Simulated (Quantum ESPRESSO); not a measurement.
# Magnetic state of SrMn2As2 from several starts

Aim: find out which collinear order of SrMn2As2 costs least.

Method: PBEsol; plane waves with GBRV 1.5 PBEsol potentials, no spin-orbit coupling, in Quantum ESPRESSO 7.5.

Experimental background.

For SrMn2As2, trigonal CaAl2Si2-type (single crystal, earlier work, 5 K), “Incommensurate and commensurate antiferromagnetic states in CaMn2As2 and SrMn2As2 revealed by 75As NMR” (2021, arxiv:2112.00836) quotes earlier work: moment (ordered moment per Mn, collinear Neel AFM, in ab plane) 3.6 μB [literature value cited from earlier neutron diffraction work].

## Step 1: Starting point

It takes space group P-3m1 (No. 164, trigonal). Conventional cell: a = 4.076 Å, b = 4.076 Å, c = 7.351 Å, α = 90.00°, β = 90.00°, γ = 120.00°. Nearest to Sr lie 6 As at 3.14 Å. Nearest to Mn lie 4 As at 2.43 to 2.48 Å. Nearest to As lie 4 Mn at 2.43 to 2.48 Å and 3 Sr at 3.14 Å. Farther neighbours are not listed.

The cell comes from Materials Project 2023-11-01, a database of computed structures, and need not be the stable phase.

## Step 2: Run 1 (ferro ++)

The signs are those of the starting moments on the seeded atoms, the atoms that are given a moment.

Input file pw.in:

```
&CONTROL
  calculation = 'scf'
  prefix = 'pwscf'
  outdir = './tmp'
  pseudo_dir = './pseudo'
  disk_io = 'nowf'
/
&SYSTEM
  ibrav = 0
  celldm(1) = 8
  nat = 5
  ntyp = 3
  ecutwfc = 40
  ecutrho = 280
  nbnd = 38
  occupations = 'smearing'
  smearing = 'fd'
  degauss = 0.00734986
  nspin = 2
  starting_magnetization(1) = 0
  starting_magnetization(2) = 0.2333
  starting_magnetization(3) = 0
/
&ELECTRONS
  conv_thr = 1d-08
  electron_maxstep = 150
  mixing_beta = 0.3
/
ATOMIC_SPECIES
Sr     87.6200 sr_pbesol_v1.uspp.F.UPF
Mn     54.9380 mn_pbesol_v1.5.uspp.F.UPF
As     74.9216 as_pbesol_v1.uspp.F.UPF
CELL_PARAMETERS alat
   0.9628886845732    0.0000000000000    0.0000000000000
  -0.4814443422984    0.8338860618582    0.0000000000000
   0.0000000000000    0.0000000000000    1.7365324055280
ATOMIC_POSITIONS crystal
Sr      0.0000000000    0.0000000000    0.0000000000
Mn      0.6666666700    0.3333333300    0.3876830000
Mn      0.3333333300    0.6666666700    0.6123170000
As      0.6666666700    0.3333333300    0.7179570000
As      0.3333333300    0.6666666700    0.2820430000
K_POINTS automatic
12 12 6 0 0 0
```

The run is started by

```bash
> OMP_NUM_THREADS=1 mpirun -n 4 pw.x -nk 4 -in pw.in > pw.out
```

Output:

```text
Program PWSCF v.7.5 starts

     Message from routine setup:
     using ibrav=0 with symmetry is DISCOURAGED, use correct ibrav instead

     K-points division:     npool     =       4
     Subspace diagonalization in iterative solution of the eigenvalue problem:

     G-vector sticks info
     --------------------
     sticks:   dense  smooth     PW     G-vecs:    dense   smooth      PW
     Sum        1147     649    199                56575    24427    3985

     Using Slab Decomposition

     bravais-lattice index     =            0
     lattice parameter (alat)  =       8.0000  a.u.
     unit-cell volume          =     713.8972 (a.u.)^3
     number of atoms/cell      =            5
     number of atomic types    =            3
     number of electrons       =        50.00
     number of Kohn-Sham states=           38
     kinetic-energy cutoff     =      40.0000  Ry
     charge density cutoff     =     280.0000  Ry
     scf convergence threshold =      1.0E-08
     mixing beta               =       0.3000
     number of iterations used =            8  plain     mixing
     Exchange-correlation= SLA  PW   PSX  PSC
                           (   1   4  10   8   0   0   0)

     celldm(1)=   8.000000  celldm(2)=   0.000000  celldm(3)=   0.000000
     celldm(4)=   0.000000  celldm(5)=   0.000000  celldm(6)=   0.000000

     crystal axes: (cart. coord. in units of alat)
               a(1) = (   0.962889   0.000000   0.000000 )
               a(2) = (  -0.481444   0.833886   0.000000 )
               a(3) = (   0.000000   0.000000   1.736532 )

     reciprocal axes: (cart. coord. in units 2 pi/alat)
               b(1) = (  1.038542  0.599602 -0.000000 )
               b(2) = (  0.000000  1.199205  0.000000 )
               b(3) = (  0.000000 -0.000000  0.575860 )

     PseudoPot. # 1 for Sr read from file:
     sr_pbesol_v1.uspp.F.UPF
     Pseudo is Ultrasoft + core correction, Zval = 10.0
     Generated by new atomic code, or converted to UPF format
     Using radial grid of  883 points,  6 beta functions with:
                l(1) =   0
                l(2) =   0
                l(3) =   1
                l(4) =   1
                l(5) =   2
                l(6) =   2
     Q(r) pseudized with  6 coefficients,  rinner =    1.400   1.400   1.400
                                                       1.400   1.400

     PseudoPot. # 2 for Mn read from file:
     mn_pbesol_v1.5.uspp.F.UPF
     Pseudo is Ultrasoft + core correction, Zval = 15.0
     Generated by new atomic code, or converted to UPF format
     Using radial grid of  859 points,  6 beta functions with:
                l(1) =   0
                l(2) =   0
                l(3) =   1
                l(4) =   1
                l(5) =   2
                l(6) =   2
     Q(r) pseudized with  8 coefficients,  rinner =    0.950   0.950   0.950
                                                       0.950   0.950

     PseudoPot. # 3 for As read from file:
     as_pbesol_v1.uspp.F.UPF
     Pseudo is Ultrasoft + core correction, Zval =  5.0
     Generated by new atomic code, or converted to UPF format
     Using radial grid of  875 points,  6 beta functions with:
                l(1) =   0
                l(2) =   0
                l(3) =   1
                l(4) =   1
                l(5) =   2
                l(6) =   2
     Q(r) pseudized with  8 coefficients,  rinner =    1.300   1.300   1.300
                                                       1.300   1.300

     atomic species   valence    mass     pseudopotential
     Sr               10.00    87.62000     Sr( 1.00)
     Mn               15.00    54.93800     Mn( 1.00)
     As                5.00    74.92160     As( 1.00)

     Starting magnetic structure
     atomic species   magnetization
     Sr              0.000
     Mn              0.233
     As              0.000

     12 Sym. Ops., with inversion, found

   Cartesian axes

     site n.     atom                  positions (alat units)
         1        Sr     tau(   1) = (   0.0000000   0.0000000   0.0000000  )
         2        Mn     tau(   2) = (   0.4814443   0.2779620   0.6732241  )
         3        Mn     tau(   3) = (  -0.0000000   0.5559240   1.0633083  )
         4        As     tau(   4) = (   0.4814443   0.2779620   1.2467556  )
         5        As     tau(   5) = (  -0.0000000   0.5559240   0.4897768  )

     number of k points=   100  Fermi-Dirac smearing, width (Ry)=  0.0073

     Number of k-points >= 100: set verbosity='high' to print them.

     Dense  grid:    56575 G-vectors     FFT dimensions: (  45,  45,  75)

     Smooth grid:    24427 G-vectors     FFT dimensions: (  32,  32,  60)

     Check: negative core charge=   -0.000020
     Generating pointlists ...
     new r_m :   0.3056 (alat units)  2.4450 (a.u.) for type    1
     new r_m :   0.2366 (alat units)  1.8927 (a.u.) for type    2
     new r_m :   0.2366 (alat units)  1.8927 (a.u.) for type    3

     Initial potential from superposition of free atoms

     starting charge      48.9686, renormalised to      50.0000

     negative rho (up, down):  3.236E-02 3.237E-02
     Starting wfcs are   47 randomized atomic wfcs

     Self-consistent Calculation

     iteration #  1     ecut=    40.00 Ry     beta= 0.30
     Davidson diagonalization with overlap
     ethr =  1.00E-02,  avg # of iterations =  2.9

     negative rho (up, down):  3.211E-02 3.213E-02

     total energy              =    -572.02082519 Ry
     estimated scf accuracy    <       1.42331436 Ry

     total magnetization       =     5.90 Bohr mag/cell
     absolute magnetization    =     6.17 Bohr mag/cell

     iteration #  2     ecut=    40.00 Ry     beta= 0.30
     Davidson diagonalization with overlap
     ethr =  2.85E-03,  avg # of iterations =  2.2

     negative rho (up, down):  3.208E-02 3.211E-02

     total energy              =    -572.13001475 Ry
     estimated scf accuracy    <       1.17542467 Ry

     total magnetization       =     5.23 Bohr mag/cell
     absolute magnetization    =     5.93 Bohr mag/cell

     iteration #  3     ecut=    40.00 Ry     beta= 0.30
     Davidson diagonalization with overlap
     ethr =  2.35E-03,  avg # of iterations =  1.2

     negative rho (up, down):  3.213E-02 3.217E-02

     total energy              =    -572.29812734 Ry
     estimated scf accuracy    <       0.32148624 Ry

     total magnetization       =     6.26 Bohr mag/cell
     absolute magnetization    =     6.67 Bohr mag/cell

     [... further iterations left out ...]

     iteration # 12     ecut=    40.00 Ry     beta= 0.30
     Davidson diagonalization with overlap
     ethr =  6.64E-10,  avg # of iterations =  2.8

     negative rho (up, down):  3.266E-02 3.276E-02

     total energy              =    -572.33220203 Ry
     estimated scf accuracy    <       0.00000012 Ry

     total magnetization       =     5.88 Bohr mag/cell
     absolute magnetization    =     6.46 Bohr mag/cell

     iteration # 13     ecut=    40.00 Ry     beta= 0.30
     Davidson diagonalization with overlap
     ethr =  2.44E-10,  avg # of iterations =  2.2

     negative rho (up, down):  3.266E-02 3.276E-02

     total energy              =    -572.33220213 Ry
     estimated scf accuracy    <       0.00000003 Ry

     total magnetization       =     5.88 Bohr mag/cell
     absolute magnetization    =     6.46 Bohr mag/cell

     iteration # 14     ecut=    40.00 Ry     beta= 0.30
     Davidson diagonalization with overlap
     ethr =  6.30E-11,  avg # of iterations =  2.9

     negative rho (up, down):  3.266E-02 3.276E-02

     total energy              =    -572.33220217 Ry
     estimated scf accuracy    <       0.00000001 Ry

     total magnetization       =     5.88 Bohr mag/cell
     absolute magnetization    =     6.45 Bohr mag/cell

     iteration # 15     ecut=    40.00 Ry     beta= 0.30
     Davidson diagonalization with overlap
     ethr =  2.67E-11,  avg # of iterations =  2.2

     negative rho (up, down):  3.266E-02 3.276E-02

     Magnetic moment per site  (integrated on atomic sphere of radius R)
     atom   1 (R=0.306)  charge=  8.1439  magn=  0.0083
     atom   2 (R=0.237)  charge= 13.0923  magn=  2.7792
     atom   3 (R=0.237)  charge= 13.0923  magn=  2.7792
     atom   4 (R=0.237)  charge=  2.6952  magn= -0.0903
     atom   5 (R=0.237)  charge=  2.6952  magn= -0.0903

     End of self-consistent calculation

     Number of k-points >= 100: set verbosity='high' to print the bands.

     the Fermi energy is     9.5245 ev

!    total energy              =    -572.33220219 Ry
     estimated scf accuracy    <          7.8E-10 Ry
     smearing contrib. (-TS)   =      -0.01162879 Ry
     internal energy E=F+TS    =    -572.32057340 Ry

     The total energy is F=E-TS. E is the sum of the following terms:
     one-electron contribution =    -358.82613953 Ry
     hartree contribution      =     196.27188850 Ry
     xc contribution           =    -133.52315250 Ry
     ewald contribution        =    -276.24316987 Ry

     total magnetization       =     5.88 Bohr mag/cell
     absolute magnetization    =     6.45 Bohr mag/cell

     convergence has been achieved in  15 iterations

=------------------------------------------------------------------------------=
   JOB DONE.
=------------------------------------------------------------------------------=
```

It took 4.5 min on 4 MPI ranks of Intel Xeon at 2.50GHz (Skylake/Cascade Lake), shared host; peak memory 0.91 GiB; 18 min of CPU time.

Spin moment in the atom's sphere by atom:

| atom | spin moment in the atom's sphere (μB) |
| --- | --- |
| Sr1 | 0.01 |
| Mn2 | 2.78 |
| Mn3 | 2.78 |
| As4 | -0.09 |
| As5 | -0.09 |

This step gave:

```yaml
smearing_term_ts: 0.1582 eV
magnetization: 5.879 μB
absolute_magnetization: 6.454 μB
final_state: ferromagnetic
```

(Continued in part 2 of 2.)

[Logs and program files are shortened in this print: banners, set-up blocks, solver, clock and traceback lines can be left out without a mark of their own.]

[Logs are printed without paths, hosts, clocks, repeated set-up lines and the standing remarks that a program may print on its own settings, such as how far it seeks lower states.]

[Hosts, paths, dates, database ids (printed as entryN), source tags and the programs' standing remarks are cut or masked in the printed files.]

[Where a cell is said to come from a database of computed structures, the database is the Materials Project.]
